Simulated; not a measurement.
# Formation energy and levels of the substitutional impurity S_O in In2O3 (R-3c)

Charge states of S_O in In2O3 (R-3c), set against the band edges. Model: a cell of 80 host atoms with 1 O taken out and 1 S put in.

Program: an electronic-structure code. Level of theory: place-levels on r2SCAN runs: charge-transition levels and formation energies with image-charge correction and potential alignment at the atomic sites; PAW set soft_1. Results are calculated unless marked as measured.

**Measured values to reproduce.**

“Fabrication and performance enhancement of an In2O3/BiVO4 heterojunction for N-butanol gas sensing applications” (2024, pmc:11650617) reports for In2O3, rhombohedral (corundum-type), from the matched diffraction card and hexagonal indexing, by UV-visible absorption, Tauc-type extrapolation (hydrothermally grown microspheres, annealed at 400 C): band gap (optical gap from linear extrapolation of the absorption edge) 3.08 eV [Tauc-type extrapolation of powder absorption edge; transition type (direct or indirect) …].

This is a report of a sequence of runs, with most program output left out.

## (1) The starting structure

The cell holds 80 atoms: 32 In, 47 O and 1 S. Cell: a = 11.607 Å, b = 11.607 Å, c = 11.607 Å, α = 56.7°, β = 56.7°, γ = 56.7°. It derives from In2O3 (space group R-3c). Nearest the centre at fractional (0.523, 0.375, 0.727): S55 at 0.00 Å, In74 at 2.13 Å, In53 at 2.13 Å, In12 at 2.26 Å, In11 at 2.26 Å, O6 at 2.83 Å, O37 at 2.83 Å, O38 at 2.95 Å.

Structure file:

Known beforehand: the electronic dielectric constant, (5.22, 5.22, 4.98), and the static one, (12.14, 12.14, 15.15), computed on the host (DFPT, PBEsol, on the r2SCAN cell), and a cell off the functional's own equilibrium shifts the ionic part.

The cell's shortest repeat is 11.0 Å.

## (2) What was run first

A transition level is the Fermi level at which two charge states cost the same, so each charge needs its own total energy, at its own relaxed structure.

Random displacements of about 0.05 Å break the site symmetry at the start, so that the relaxation can reach a distorted minimum if there is one. Forces are taken at one point at (¼, ¼, ¼). The cell holds 1 electron more than the neutral one, with a uniform background that keeps it neutral on the whole. The electron count is odd, so at least one spin is unpaired; this run locks the moment at 1 μB.

The sampling was tested on the host first: at the k-points planned (1x1x1 shifted 0.25 0.25 0.25) its energy lies 0.006 eV an atom from the dense-mesh value, under the bound of 0.02 eV set for this test; that bounds the host's error, not the defect's.

One of the inputs; charge, spin and start change from state to state.

File qm1_M1.relax/input.yaml:

```yaml
crystal:
  lattice:
    - [2.75434774, 1.59022343, 4.85449674]
    - [-2.75434774, 1.59022343, 4.85449674]
    - [0.0, -3.1804468, 4.85449676]
  atoms:
    - { symbol: In, position: [0.64293421, 0.64293421, 0.64293421] }
    - { symbol: In, position: [0.85706579, 0.85706579, 0.85706579] }
    - { symbol: In, position: [0.35706579, 0.35706579, 0.35706579] }
    - { symbol: In, position: [0.14293421, 0.14293421, 0.14293421] }
    - { symbol: O, position: [0.04658888, 0.75, 0.45341112] }
    - { symbol: O, position: [0.75, 0.45341112, 0.04658888] }
    - { symbol: O, position: [0.45341112, 0.04658888, 0.75] }
    - { symbol: O, position: [0.95341112, 0.25, 0.54658888] }
    - { symbol: O, position: [0.54658888, 0.95341112, 0.25] }
    - { symbol: O, position: [0.25, 0.54658888, 0.95341112] }
  supercell: [2, 2, 2]
  defects: [{ substitution: { at: 54, symbol: S } }]
total_charge: -1
basis:
  ecutwfc: 500
  xc_grid: 2
hamiltonian:
  xc: r2scan
  pseudopotentials: { kind: paw, paw: { folder: soft_1 } }
kpoints:
  mp_grid: { grid: [1, 1, 1], shift: [0.25, 0.25, 0.25] }
magnetization:
  spin_polarized: true
  initial_magnetization: 1
  spin_locking: { lock_magnetization: hard }
scf:
  occupations: { method: fixed }
  max_iter: 100
output:
  forces: true
  charged_corrections:
    epsilon: [5.22, 5.22, 4.98]
    static_epsilon: [12.14, 12.14, 15.15]
relax:
  f_tol: 0.02
  max_steps: 80
  random_displacement: { amplitude: 0.05, seed: 6866 }
checkpoint:
  write: "../qm1_M1.relax.run"
  compress: false
  write_wavefunctions: true
  write_every: 100000
```

Started as:

```sh
dft run input.yaml --threads 8 --pin off --max-ram 15073MiB --backend cpu --events-out ev --progress --plain --runs-dir out
```

The relaxed structure is kept and the sampling changed to a 2×2×2 shifted mesh.

The run of this state that the levels use, under r2SCAN:

File qm1_M1.point/input.yaml:

```yaml
crystal:
  checkpoint: "../qm1_M1.relax.run"
  host: checkpoint
total_charge: -1
basis:
  ecutwfc: 500
  xc_grid: 2
hamiltonian:
  xc: r2scan
  pseudopotentials: { kind: paw, paw: { folder: soft_1 } }
kpoints:
  mp_grid: { grid: [2, 2, 2], shift: [0.5, 0.5, 0.5] }
magnetization:
  spin_polarized: true
  initial_magnetization: 1
  spin_locking: { lock_magnetization: hard }
scf:
  occupations: { method: fermi_dirac, width: 0.01 }
  max_iter: 100
output:
  forces: true
  eigenvalues: true
  charged_corrections:
    epsilon: [5.22, 5.22, 4.98]
    static_epsilon: [12.14, 12.14, 15.15]
    defect_position: [0.523294, 0.375, 0.726706]
  eigenstates: { localisation: true }
  populations: true
  efg: {}
  band_densities: [{ bands: [v1, v1] }, { bands: [c1, c1] }]
  write_density: true
  write_potential: true
  volumetric_format: npy
  elf: true
checkpoint:
  read: "../qm1_M1.relax.run"
  write: "../qm1_M1.point.run"
  compress: false
  write_wavefunctions: false
  write_every: 100000
```

Relaxations under r2SCAN at one point at (¼, ¼, ¼); times on 8 threads of AMD EPYC 7R32 (Zen 2), shared host:

```tsv
charge	moment (μB)	occupations	outcome	steps	largest displacement against the far atoms (Å)	time
−1	1	fixed	converged	5	0.31	3.7 min
0	0	fixed	converged	5	0.30	1.7 min
+1	1	fixed	converged	12	0.36	11 min
```

Single points under r2SCAN at a 2×2×2 shifted mesh; times on 8 threads of AMD EPYC 7R32 (Zen 2), shared host:

```tsv
charge	moment (μB)	occupations	outcome	time
−1	1	fermi-dirac	converged	3.9 min
0	0	fermi-dirac	converged	1.7 min
+1	1	fermi-dirac	converged	4.7 min
```

Distances (Å) from S55 to the nearest atoms after relaxation with r2SCAN:

```tsv
charge	moment (μB)	1.	2.	3.	4.	5.	6.
−1	1	In 2.36	In 2.36	In 2.49	In 2.49	O 2.99	O 2.99
0	0	In 2.36	In 2.36	In 2.48	In 2.48	O 2.99	O 2.99
+1	1	In 2.38	In 2.39	In 2.52	In 2.62	O 2.87	O 2.99
```

## (3) Levels against the band edges, r2SCAN

A charged cell interacts with its images and the background, and its potential has another zero than the host's. place-levels removes the first by a point-charge model, screened by the static dielectric constant since the ions have relaxed around the charge, and the second by comparing potentials at atoms far from the defect.

The host is a run of the defect-free crystal in the same cutoffs, grids and k-points, so that basis and sampling errors cancel in part in the differences. The host is run in a cell of 10 atoms on a matching mesh. Its band edges are searched through the zone by a band path, so the gap is smaller than, or equal to, that on the mesh. Chemical potentials are energies per atom of O (O2 molecule) and S (S12 rings, Pnnm, not the stable S8 form), run with the same functional and cutoff.

File levels.point.yaml:

```yaml
host:
  run: host.point.run
states: [qm1_M1.point.run, q0.point.run, qp1_M1.point.run]
geometry_from:
  qm1_M1.point.run: qm1_M1.relax.run
  q0.point.run: q0.relax.run
  qp1_M1.point.run: qp1_M1.relax.run
  host.point.run: host.relax.run
chemical_potentials:
  O:
    energy: -565.989614
    dataset: <sha256 of the dataset>
  S:
    energy: -905.804739
    dataset: "<sha256 of the dataset>"
epsilon: [5.22, 5.22, 4.98]
static_epsilon: [12.14, 12.14, 15.15]
vertical:
  - { from: qm1_M1.point.run, to: qm1_M1.point_neutral.run }
  - { from: qp1_M1.point.run, to: qp1_M1.point_neutral.run }
```

Started as:

```sh
dft place-levels levels.point.yaml -- --threads 8 --pin off --max-ram 15073MiB
```

The job ended after 0.46 s (8 threads of AMD EPYC 7R32 (Zen 2), shared host).

Levels between the charges placed, in eV above the valence top:

```tsv
	gap (eV)	(+1/0)	(0/−1)
r2SCAN	1.80	0.31	1.82
```

Corrections by state:

```tsv
charge	moment (μB)	image terms and alignment (eV)	band filling (eV)	ε used	over the lowest of its charge, as the program ranks them, band filling apart (eV)
+1	1.0	0.272	-	principal values (12.14, 12.14, 15.15)	0.000
0	0.0	0.000	-	-	0.000
−1	1.0	-0.050	-1.340	principal values (12.14, 12.14, 15.15)	0.000
```

The charged structures listed were also run neutral, and place-levels reads from each pair, by the potential or the spins, how wide the charge is by which they differ; that can be the carrier of either run.

```tsv
charge	rms radius (Å)	spread where it is widest against the cell (Å)	wide from (Å)	reading
+1	1.9	1.46	1.57	narrow
−1	7.0	4.06	1.57	wide
```

The neutral runs of these pairs need not share the spin of the lowest neutral state, and very wide values only mean spread over the cell.

From the program's caveats on the states, each cut to its opening words:

- charge +1 (1 μB): its displacements don't fall off away from the defect: farther atoms stand 0.032 Å off the host's places
- charge +1 (1 μB), −1 (1 μB): flagged: stability check not made
- charge 0: its displacements don't fall off away from the defect: farther atoms stand 0.015 Å off the host's places
- charge −1 (1 μB): it parts from the run at its places by a charge that spreads by about 4.1 Å along one vector (1.6 Å or more is wide), by its potential at epsilon [5.22, 5.22, [...]
- charge −1 (1 μB): a band-filling correction moves a carrier to the host's band edge, which changes its energy by -1.340 eV
- charge −1 (1 μB): its displacements don't fall off away from the defect: farther atoms stand 0.026 Å off the host's places
- charge −1 (1 μB): its moments are held at its close (magnetization.spin_locking), by a field of 0.486 eV a Bohr magneton, and its energy and levels are of the state that this [...]

Chemical potentials of the elements' reference phases, run alike. Formation energy by charge state (elemental references; gap 1.80 eV):

```tsv
charge	at valence top (eV)	at conduction bottom (eV)	correction included (eV)
+1	3.03	4.83	0.27
0	3.33	3.33	0.00
−1	5.15	3.35	-1.39
```

(Fermi level (eV), lowest formation energy (eV)): (0.00, 3.03), (0.16, 3.19), (0.33, 3.33), (0.49, 3.33), (0.65, 3.33), (0.82, 3.33), (0.98, 3.33), (1.15, 3.33), (1.31, 3.33), (1.47, 3.33), (1.64, 3.33), (1.80, 3.33)

## (4) The same at the relaxations' own k-points

The relaxations' own energies give the levels at their sampling, for comparison.

File levels.relax_mesh.yaml:

```yaml
host:
  run: host.relax.run
states: [qm1_M1.relax.run, q0.relax.run, qp1_M1.relax.run]
chemical_potentials:
  O:
    energy: -565.989614
    dataset: <sha256 of the dataset>
  S:
    energy: -905.804739
    dataset: "<sha256 of the dataset>"
```

Started as:

```sh
dft place-levels levels.relax_mesh.yaml -- --threads 8 --pin off --max-ram 15073MiB
```

It took 0.14 s on 8 threads.

Levels between neighbouring charges, in eV above the valence top:

```tsv
	gap (eV)	(+1/0)	(0/−1)
one point at (¼, ¼, ¼)	1.80	0.30	1.81
a 2×2×2 shifted mesh	1.80	0.31	1.82
```

Going from one point at (¼, ¼, ¼) to a 2×2×2 shifted mesh moves the levels that carry no band-filling term by up to 0.00 eV and formation energies against the elements by up to 0.00 eV; band-filling terms, which differ between samplings, are in these energies.

## (5) Results

| Quantity | Value |
| --- | --- |
| gap of the host | 1.80 eV (r2SCAN) |
| level (plus 1/0) | 0.31 eV above the valence top |
| level (0/minus 1) | 1.82 eV above the valence top, past the conduction bottom (3.16 eV above the valence top without the band-filling term) |
| lowest of the charges placed, just above the valence top (0.02 eV) | +1 |
| lowest of the charges placed, just below the conduction bottom (0.02 eV) | 0 |
| lowest formation energy at mid-gap of the charges run, elemental references | 3.33 eV |

Of the charges placed (−1, 0 and +1), the lowest changes at 0.31 eV (+1/0) above the valence top, in a gap of 1.80 eV. Charges above +1 were not placed, so these runs say nothing of levels that involve them. States placed: +1 at 1 μB; 0 at 0 μB; −1 at 1 μB. Other spin states or structures, where not listed, weren't placed. The program finds carriers beyond a band edge of the host and adds a band-filling term at charge −1 (-1.34 eV); steps to such a charge show no bound level, and a defect level inside a band would be read the same way. S is taken at its element; compounds, which aren't counted here, bound the chemical potentials and would shift these formation energies. Going from one point at (¼, ¼, ¼) to a 2×2×2 shifted mesh moves the levels that carry no band-filling term by up to 0.00 eV and formation energies against the elements by up to 0.00 eV; band-filling terms, which differ between samplings, are in these energies. Keep in mind: r2SCAN makes the gap too small and tends to spread out bound carriers; where a gas molecule sets a chemical potential or the host's formation energy, its binding is uncorrected; spin–orbit coupling, which can matter with heavy atoms, is left out.

Computed beside measured:

```
                                                                                                 quantity  measured           r2SCAN
band gap (least gap of the host; the measured gap is an optical one, which needn't be the least gap) (eV)      3.08  1.80 (-1.28 eV)
```

Measured values from pmc:11650617 (2024).

Verdict: The band gap is off by -1.28 eV. Local and semilocal functionals usually give gaps below the measured ones. An optical gap can lie under the band gap by the exciton's binding. Spin-orbit coupling, left out here, can change the gap with such heavy elements. Zero-point and thermal motion shift the measured gap.

[Logs are printed without paths, hosts, clocks, repeated set-up lines and the standing remarks that a program may print on its own settings, such as how far it seeks lower states.]

[Hosts, paths, dates, database ids (printed as entryN), source tags and the programs' standing remarks are cut or masked in the printed files.]

[Where a table of states has a column of steps, it counts the stored structures, which are thinned; the runs took as many ionic steps or more.]

[A defect's name tells the site on which it was built; relaxed atoms can leave that site.]

[For some hosts the program warned that the k-mesh of the response run may be too coarse for force constants and the static dielectric constant; such warnings are not shown here.]
